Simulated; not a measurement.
# TiH2 doped with V (162 atoms): cheaper and dearer calculations compared, part 2 of 2

Aim: see how far forces, energy and pressure of TiH2 doped with V (162 atoms) move when the settings change, and what each change costs. A setting counts as converged where the r.m.s. difference of forces stays under 1 % of the r.m.s. force.

Kohn-Sham DFT, PBE, PAW (set soft_2), plane waves.

The cell: 51 Ti, 108 H and 3 V. 

So far. Step 4 (Γ point alone): Forces differ from the reference by 28 meV/Å r.m.s., 15 % of their size, far over a tolerance of 1 %; the energy by +15 meV/atom and the pressure by +0.47 GPa. The setting is coarser than the default on purpose. Step 5 (RPW86 exchange with PBE correlation+rVV10): Forces differ from the reference by 6.7 meV/Å r.m.s., 3.5 % of their size; the pressure by +2.3 GPa.

### Step 6. Cutoff 250 eV

The basis is cut, and this run measures the price in accuracy. It goes from 420 to 250 eV.

This step: Kohn-Sham DFT, PBE, PAW (set soft_2), plane waves.

Input file input.yaml:

```yaml
crystal:
  lattice:
    - [9.579, 0.0, 0.0]
    - [0.0, 9.579, 0.0]
    - [0.0, 0.0, 12.801]
  atoms:
    [... the 162 atom lines of step 2 ...]
kpoints:
  mp_grid: { grid: [2, 2, 1] }
hamiltonian:
  xc: pbe
scf:
  occupations: { method: fermi_dirac, width: 0.025 }
output:
  forces: true
  stress: true
  populations: true
  dos:
    method: { smearing: { sigma: 0.1 } }
    de: 0.1
    projected: { site_lists: { H: [H], Ti: [Ti], V: [V] } }
  eigenvalues: true
basis:
  ecutwfc: "250 eV"
```

The run is started by

```
$ dft run input.yaml --threads 4 --pin off --max-ram 8192MiB --backend cpu --events-out ev --progress --plain --runs-dir out
```

Numbers of over 12 decimals in the logs are rounded to 6 here.

The log of the run:

```text
Warning: basis.ecutwfc = 250 eV is below the records' recommended 420 eV, and the density's cutoff is lower with it unless basis.ecutrho_ratio is high enough to keep the records' density cutoff: compare with a run at a higher cutoff
[...]
Crystal: 162 atoms, lattice volume = 1174.584 Å³
Basis set: ecut = 250 eV, 10553 PW (Γ), exchange–correlation on 100×100×144 points (8 copies of the dense FFT grid, shifted against one another)
Bands: 542, of which v1, the nominal top of the filled ones, is band 380 counted from 1 (379 counted from 0)
Symmetry: 1 space group operations
[...]
k-points: 4
[...]
SCF iter   1: F=—  HF=-137948.218868 eV  |F-HF|=—  |Δ(HF+E_count)|=         —  Δρ=2.68e-2  dr2=4.48e0  ethr=1.77e-3  ⟨swp⟩=5.2  Hψ=6736  notcnv=0  defer=25
[...]
SCF iter   9: F=-137945.642233 eV  HF=-137945.642233 eV  |F-HF|=2.19e-8  |Δ(HF+E_count)|=   6.78e-8  Δρ=1.53e-6  dr2=3.79e-8  ethr=1.32e-11  ⟨swp⟩=8.0  Hψ=8849  notcnv=0
SCF 1 converged in 9 iterations: F = -137945.642233 eV  dr2 = 3.79e-8
[...]
SCF converged after 9 iterations
Free energy (F): -137945.642233 eV
[...]
Internal energy: -137945.466775 eV  (E = F + TS)
E sigma→0 (E₀):  -137945.554504 eV
Entropy (-TS):   -0.175457 eV (-1.083 meV/atom)
Fermi energy:    11.905056 eV
[...]
--- Forces (eV/Å), atoms counted from 1 ---
  atom   1  Ti     0.15907652     0.04029940    -0.31167715
  atom   2  Ti    -0.32931205     0.12103034     0.04053527
  atom   3  H     -0.02090310    -0.16706395     0.02339168
  atom   4  H     -0.00117987     0.08215642     0.21250603
  atom   5  H      0.09093561     0.26928810    -0.01446896
  atom   6  H      0.01163497    -0.00208802    -0.04870780
  atom   7  Ti    -0.10882688    -0.03176280    -0.07930452
  atom   8  Ti     0.13404364     0.35404459    -0.15973410
  atom   9  H     -0.12401614    -0.11656287    -0.02076523
  atom  10  H      0.16474194     0.03012491     0.17686868
  atom  11  H      0.00530126    -0.01583204    -0.04483114
  atom  12  H      0.12740700     0.04507648     0.39115505
  atom  13  Ti    -0.20242382     0.28091560    -0.01313445
  atom  14  Ti     0.07093035     0.27422681     0.18704726
[...]
atom 161  H     -0.14073689     0.11789515    -0.23181787
  atom 162  H     -0.04979631    -0.06271635     0.02007561
  max |Σ_I F_I| component: 1.17e-5 eV/Å
--- Stress (GPa, compression-positive) ---
       -4.870014       0.001338       0.086243
        0.001338      -4.595454      -0.121727
        0.086243      -0.121727      -4.924922
  P = ⅓ Tr σ = -4.7968 GPa (-47.968 kbar)
--- Band table (eV) ---
[...]
--- Löwdin populations: 162 sites ---
  site symbol       q [e]
     0     Ti     11.5039
     1     Ti     11.4965
     2      H      1.2090
[...]
161      H      1.2135
  spilling = 0.005496 (of n_electrons = 759.000000)
```

It took 57 s on 4 threads of Intel Xeon Platinum 8259CL at 2.50GHz (Skylake/Cascade Lake), shared host; peak memory 5.5 GiB; 3.7 min of CPU time.

The program notes that the cutoff lies under the one recommended for these potentials.

Forces differ from the reference by 44 meV/Å r.m.s., 23 % of their size, far over a tolerance of 1 %; the energy by +404 meV/atom and the pressure by -2.7 GPa. The setting is coarser than the default on purpose.

### Step 7. The ladder side by side

Each row is set against the plane-wave reference (Kohn-Sham DFT, PBE, PAW (set soft_2), plane waves; r.m.s. force component 0.192 eV/Å). Energies are set beside the reference only for runs with its functional, potentials and electron count. The program adds a Pulay correction for the finite basis to its stress, so pressure follows the cutoff otherwise than in a code without one. Times are for 4 threads of Intel Xeon Platinum 8259CL at 2.50GHz (Skylake/Cascade Lake), shared host. The reference's time includes ELF and grids, which some other runs skip.

| run | Δ force, r.m.s. (meV/Å) | share of r.m.s. force (%) | Δ energy (meV/atom) | Δ pressure (GPa) | cycles | time | host memory (GiB) |
| --- | --- | --- | --- | --- | --- | --- | --- |
| reference | - | - | - | - | 8 | 1.9 min | 6.4 |
| functional BLYP | 16.6 | 8.66 | - | 4.77 | 9 | 1.8 min | 6.4 |
| Γ point alone | 27.9 | 14.5 | 14.7 | 0.469 | 8 | 20 s | 2.1 |
| rPW86 exchange with PBE correlation+rVV10 | 6.67 | 3.47 | - | 2.27 | 8 | 1.9 min | 5.4 |
| cutoff 250 eV | 44.2 | 23.0 | 404 | -2.74 | 9 | 57 s | 5.5 |

### Step 8. The reference in detail

The comparisons rest on this run, so its electronic structure is set out here.

Length of the force by element:

| element | coordination | atoms | mean length of the force (eV/Å) | spread | least | most |
| --- | --- | --- | --- | --- | --- | --- |
| H | all | 108 | 0.213 | 0.0998 | 0.0369 | 0.583 |
| Ti | all | 51 | 0.451 | 0.160 | 0.124 | 0.905 |
| V | all | 3 | 0.303 | 0.0543 | 0.229 | 0.359 |

Löwdin charges by element (they lack the spilled electrons, 0.029 e an atom on average):

| element | coordination | atoms | mean charge (e) | spread | least | most |
| --- | --- | --- | --- | --- | --- | --- |
| H | all | 108 | -0.217 | 0.0028 | -0.224 | -0.212 |
| Ti | all | 51 | 0.517 | 0.0045 | 0.505 | 0.526 |
| V | all | 3 | 0.577 | 0.0019 | 0.575 | 0.579 |

States in the cell by windows of 0.5 eV, zero at the Fermi level; the larger projections on atomic orbitals stand beside the total:

| from (eV) | to (eV) | total | Ti d | H s | V d | Ti s |
| --- | --- | --- | --- | --- | --- | --- |
| -10 | -9.5 | 3.0 | 0.0 | 1.2 | 0.0 | 1.6 |
| -9.5 | -9 | 5.1 | 0.1 | 2.3 | 0.0 | 2.5 |
| -9 | -8.5 | 8.7 | 0.2 | 4.2 | 0.0 | 3.8 |
| -8.5 | -8 | 7.1 | 0.7 | 3.6 | 0.0 | 2.5 |
| -8 | -7.5 | 7.8 | 0.7 | 4.3 | 0.0 | 2.4 |
| -7.5 | -7 | 20.5 | 3.9 | 11.7 | 0.2 | 4.1 |
| -7 | -6.5 | 22.4 | 5.7 | 12.3 | 0.3 | 3.5 |
| -6.5 | -6 | 25.8 | 7.6 | 15.6 | 0.4 | 1.4 |
| -6 | -5.5 | 36.6 | 13.1 | 21.9 | 0.7 | 0.1 |
| -5.5 | -5 | 39.5 | 12.2 | 25.2 | 0.8 | 0.1 |
| -5 | -4.5 | 16.8 | 6.0 | 10.0 | 0.4 | 0.1 |
| -4.5 | -4 | 8.5 | 4.3 | 3.9 | 0.3 | 0.0 |
| -4 | -3.5 | 6.2 | 3.1 | 2.9 | 0.2 | 0.0 |
| -3.5 | -3 | 3.9 | 2.4 | 1.2 | 0.2 | 0.1 |
| -3 | -2.5 | 3.1 | 2.6 | 0.0 | 0.2 | 0.2 |
| -2.5 | -2 | 13.5 | 10.6 | 1.0 | 0.8 | 0.5 |
| -2 | -1.5 | 16.5 | 14.0 | 0.2 | 1.1 | 0.3 |
| -1.5 | -1 | 31.2 | 26.7 | 0.5 | 2.4 | 0.3 |
| -1 | -0.5 | 18.4 | 16.1 | 0.1 | 1.4 | 0.2 |
| -0.5 | 0 | 33.4 | 29.5 | 0.1 | 3.0 | 0.2 |
| 0 | 0.5 | 43.8 | 38.8 | 0.4 | 4.0 | 0.0 |
| 0.5 | 1 | 42.9 | 38.3 | 0.7 | 2.8 | 0.3 |
| 1 | 1.5 | 56.8 | 52.1 | 0.5 | 2.9 | 0.3 |
| 1.5 | 2 | 57.9 | 53.5 | 0.7 | 3.0 | 0.2 |
| 2 | 2.5 | 71.1 | 66.6 | 1.9 | 1.4 | 0.3 |
| 2.5 | 3 | 29.1 | 22.7 | 4.2 | 0.6 | 0.7 |

The curve was stored every 0.100 eV, coarse against its broadening of 0.08 eV, so these counts are rough.

Between -26 and -10 eV lie 2 more states.

The stored curve holds about 331 of the 759 electrons; the rest, give or take the few that broadening carries across the Fermi level, lie in deeper levels below its range.

The levels nearest the highest filled one (over half full), pooled over k-points and spins:

| level less the highest filled one (eV) | occupation |
| --- | --- |
| -0.0327 | 1.61 |
| -0.0321 | 1.6 |
| -0.021 | 1.44 |
| -0.0073 | 1.20 |
| -0.0017 | 1.08 |
| 0 | 1.05 |
| 0.0223 | 0.624 |
| 0.0309 | 0.487 |
| 0.0426 | 0.335 |
| 0.0465 | 0.295 |
| 0.0524 | 0.24 |
| 0.0573 | 0.202 |

ELF in the ac plane at fractional y = 0.495, with atoms of Ti and H and V within 0.2 Å of it. It is the smooth field of the valence electrons, not physical close to the nuclei.

Ten even steps from '0' (0.13) to '9' (0.99), each cell a mean:
```
542111134542211234542111235
984000169984000169994000169
961143028961233128961133128
201667401201512401201512401
521566304521434303511434303
972011049982021049972021049
974100258984100269973100268
221111112222222222221122222
542111135542111235542111235
984000169984000169984000169
851243038961233128961243128
201667301202413401201413401
511566203411434303511434303
982011049982021049982011049
974100258984100258984100258
321111122322211122321111222
542111234532111134542111235
983000169983000169994000169
961243128961243128961243138
201512401202413401202413401
511434303411434303511434303
972011049982011049982011059
974100258984100269984100269
321111122322111122322111123
```
Columns run along a (9.6 Å), rows up along c (12.8 Å). Atoms in or near the plane, at fractional coordinates: Ti at (0.17, 0.17), H at (0.00, 0.08), H at (0.00, 0.25), V at (0.16, 0.50), H at (0.00, 0.42), H at (0.00, 0.59), V at (0.17, 0.83), H at (0.00, 0.75), H at (0.00, 0.92), Ti at (0.50, 0.17), H at (0.34, 0.08), H at (0.33, 0.25), Ti at (0.50, 0.50), H at (0.33, 0.41) and more.

Electrostatic potential energy in the ac plane at fractional y = 0.495, with atoms of Ti and H and V within 0.2 Å of it. With pseudopotentials it is smooth inside the atoms' cores, unlike the true potential.

Values in eV, 13 rows by 16 columns, each cell a mean:
```
  1  13  13  13  11  -2  11  13  13  13   2   6  13  13  13   6
  2  -1 -13 -11   5  -1   4 -13 -17  -1   2   4  -6 -17  -9   4
  6  -4 -15 -15   4   4   4 -17 -21  -4   5   7 -10 -22 -13   5
 -3  12  11  12  10  -6  10  12  11  12  -3   5  12  11  12   4
  9  13  15  14  13  10  13  14  14  13  10  11  14  14  14  11
 -6   5  -4  -1   7 -12   7  -2  -4   6  -7   1   2  -5   2   1
 10  -9 -16 -19   3  11   1 -23 -26  -7  10   7 -18 -27 -17   8
 -8   9   3   5   9 -13   7   4   2   9  -7   1   7   1   7   2
 11  14  15  15  13  11  13  15  15  14  12  12  14  15  14  12
 -6  10   6   7   8 -12   9   8   7  10  -6   1   9   6   9   1
 10  -6 -25 -23   1   9   1 -22 -25  -6   9   7 -17 -26 -15   8
 -2   4  -9  -7   6  -7   5  -7  -9   3  -3   2  -2 -10  -1   1
  7  13  14  14  12   5  12  14  14  13   7  10  14  14  14   9
```
Columns run along a (9.6 Å; values clipped at the 3rd and 97th percentile), rows up along c (12.8 Å). Atoms in or near the plane, at fractional coordinates: Ti at (0.17, 0.17), H at (0.00, 0.08), H at (0.00, 0.25), V at (0.16, 0.50), H at (0.00, 0.42), H at (0.00, 0.59), V at (0.17, 0.83), H at (0.00, 0.75), H at (0.00, 0.92), Ti at (0.50, 0.17), H at (0.34, 0.08), H at (0.33, 0.25), Ti at (0.50, 0.50), H at (0.33, 0.41) and more.

Mean Löwdin charges: H -0.22, Ti +0.52, V +0.58 e (they miss 0.61 % of the electrons, so they add up to more than the cell's charge). Within 0.4 eV of the Fermi level the largest share is Ti d (90 % of the projected weight).

### Step 9. Local order

These statistics describe the geometry on which the runs were made.

Density 3.82 g/cm³, 7.250 Å³ an atom.

Pair distribution functions g(r), in bins of 0.2 Å:

| r (Å) | total | H-H | H-Ti | H-V | Ti-Ti | Ti-V | V-V |
| --- | --- | --- | --- | --- | --- | --- | --- |
| 1.80 | 0.96 | 0.00 | 2.15 | 2.46 | 0.00 | 0.00 | 0.00 |
| 2.00 | 3.31 | 0.20 | 7.26 | 6.95 | 0.00 | 0.00 | 0.00 |
| 2.20 | 2.19 | 4.93 | 0.00 | 0.00 | 0.00 | 0.00 | 0.00 |
| 2.40 | 0.07 | 0.16 | 0.00 | 0.00 | 0.00 | 0.00 | 0.00 |
| 2.60 | 0.00 | 0.00 | 0.00 | 0.00 | 0.00 | 0.00 | 0.00 |
| 2.80 | 0.00 | 0.00 | 0.00 | 0.00 | 0.00 | 0.00 | 0.00 |
| 3.00 | 0.96 | 1.39 | 0.00 | 0.00 | 3.12 | 2.92 | 0.00 |
| 3.20 | 2.56 | 3.90 | 0.00 | 0.00 | 7.42 | 8.26 | 0.00 |
| 3.40 | 0.00 | 0.00 | 0.00 | 0.00 | 0.00 | 0.00 | 0.00 |
| 3.60 | 1.57 | 0.00 | 3.56 | 3.35 | 0.00 | 0.00 | 0.00 |
| 3.80 | 2.88 | 2.32 | 4.13 | 4.34 | 0.00 | 0.00 | 0.00 |
| 4.00 | 0.01 | 0.03 | 0.00 | 0.00 | 0.00 | 0.00 | 0.00 |
| 4.20 | 0.29 | 0.44 | 0.00 | 0.00 | 0.89 | 0.51 | 5.70 |
| 4.40 | 0.17 | 0.25 | 0.00 | 0.00 | 0.53 | 0.62 | 0.00 |
| 4.60 | 0.42 | 0.64 | 0.00 | 0.00 | 1.26 | 1.04 | 5.05 |
| 4.80 | 2.25 | 1.48 | 3.59 | 3.68 | 0.00 | 0.00 | 0.00 |
| 5.00 | 1.58 | 2.71 | 0.85 | 0.77 | 0.00 | 0.00 | 0.00 |
| 5.20 | 0.13 | 0.21 | 0.00 | 0.00 | 0.34 | 0.22 | 0.00 |
| 5.40 | 1.87 | 2.79 | 0.02 | 0.00 | 5.54 | 6.14 | 0.00 |
| 5.60 | 0.88 | 0.56 | 1.12 | 1.11 | 1.16 | 1.10 | 0.00 |
| 5.80 | 1.32 | 0.00 | 2.96 | 2.94 | 0.00 | 0.00 | 0.00 |
| 6.00 | 0.04 | 0.00 | 0.08 | 0.12 | 0.00 | 0.00 | 0.00 |
| 6.20 | 0.60 | 0.90 | 0.00 | 0.00 | 1.80 | 1.74 | 2.68 |
| 6.40 | 1.13 | 0.64 | 1.69 | 1.68 | 0.85 | 0.90 | 0.00 |
| 6.60 | 2.06 | 1.68 | 2.96 | 3.00 | 0.02 | 0.00 | 0.00 |
| 6.80 | 1.05 | 1.79 | 0.19 | 0.16 | 1.48 | 1.59 | 0.00 |
| 7.00 | 0.28 | 0.41 | 0.01 | 0.00 | 0.81 | 0.80 | 0.00 |
| 7.20 | 1.37 | 1.63 | 0.97 | 0.92 | 1.93 | 1.86 | 4.07 |

Bonds by pair of elements; cutoffs follow the first minimum of g(r), held within bounds set by covalent radii, and pairs that aren't listed don't count as bonded:

| pair A-B | cutoff (Å) | bonds | mean length (Å) | spread (Å) | shortest (Å) | B about A | A about B |
| --- | --- | --- | --- | --- | --- | --- | --- |
| H-Ti | 2.38 | 408 | 1.92 | 0.028 | 1.82 | 3.78 | 8 |
| H-V | 2.38 | 24 | 1.92 | 0.026 | 1.86 | 0.222 | 8 |

How many atoms have how many bonded neighbours:

| element | mean | 4 | 8 |
| --- | --- | --- | --- |
| H | 4 | 108 | 0 |
| Ti | 8 | 0 | 51 |
| V | 8 | 0 | 3 |

First main peaks of g(r), for some of the pairs, lie near 2.21 Å (H-H), 1.92 Å (H-Ti), 1.92 Å (H-V), 3.13 Å (Ti-Ti) and 3.13 Å (Ti-V). Counting bonds as in the table, all H atoms have 4, all Ti atoms have 8 and all V atoms have 8 bonded neighbours.

Local excerpt of 9 atoms (numbers count through the whole input) about Ti31, which bears the longest force; x, y, z are measured from there.

| atom | x | y | z | distance (Å) | bonds | Löwdin charge (e) | Fx | Fy | Fz (eV/Å) |
| --- | --- | --- | --- | --- | --- | --- | --- | --- | --- |
| Ti31 | 0.00 | 0.00 | 0.00 | 0.00 | 8 | 0.52 | 0.163 | -0.630 | 0.629 |
| H29 | -0.02 | 1.54 | -0.97 | 1.82 | 4 | -0.21 | 0.196 | 0.242 | -0.493 |
| H33 | -0.01 | 1.54 | 1.13 | 1.90 | 4 | -0.22 | 0.276 | 0.012 | 0.169 |
| H11 | -0.01 | -1.64 | -0.99 | 1.91 | 4 | -0.22 | 0.006 | -0.023 | -0.040 |
| H138 | -1.64 | -0.05 | -1.01 | 1.93 | 4 | -0.22 | 0.094 | -0.011 | 0.009 |
| H30 | 1.64 | -0.03 | -1.02 | 1.93 | 4 | -0.22 | -0.202 | 0.160 | -0.101 |
| H142 | -1.63 | -0.02 | 1.14 | 1.99 | 4 | -0.22 | 0.228 | -0.123 | -0.064 |
| H15 | -0.01 | -1.63 | 1.13 | 1.99 | 4 | -0.22 | -0.015 | 0.076 | -0.101 |
| H34 | 1.64 | -0.03 | 1.17 | 2.02 | 4 | -0.22 | -0.282 | 0.181 | -0.099 |

The column of bonds counts only the pairs H-Ti within 2.38 Å, H-V within 2.38 Å; other neighbours, such as metal atoms beside each other in a compound, aren't counted, and periodic images can show an atom twice.

### Step 10. Results

- free energy per atom: -851.9200 eV/atom
- density: 3.821 g/cm³
- pressure: -2.061 GPa
- r.m.s. force component: 0.1922 eV/Å
- wall time of the 5 DFT runs: 6.8 min

In words: No finished run tests a higher cutoff or a denser k-mesh on its own, so convergence there is open, and in a cell without a clear gap sampling can be the largest error. Of the numerical variants, Γ point alone (15 %) and cutoff 250 eV (23 %) lie over 1 %. Among the changes of functional, dispersion, potentials or spin set against this reference, functional BLYP moves the forces most, by 17 meV/Å r.m.s. (8.7 %).

26 levels are partly filled, by over 2 % (on the run's k-points): no clear gap opens at this level. Counting bonds as in the table, all H atoms have 4, all Ti atoms have 8 and all V atoms have 8 bonded neighbours.

What to keep in mind: The geometry was built by rule, was displaced at random and isn't relaxed at this level: its force components are 0.19 eV/Å r.m.s. The pressure of -2.1 GPa belongs to a cell and atoms that aren't relaxed at this level.

[Logs are printed without paths, hosts, clocks, repeated set-up lines and the standing remarks that a program may print on its own settings, such as how far it seeks lower states.]

[Hosts, paths, dates, database ids (printed as entryN), source tags and the programs' standing remarks are cut or masked in the printed files.]
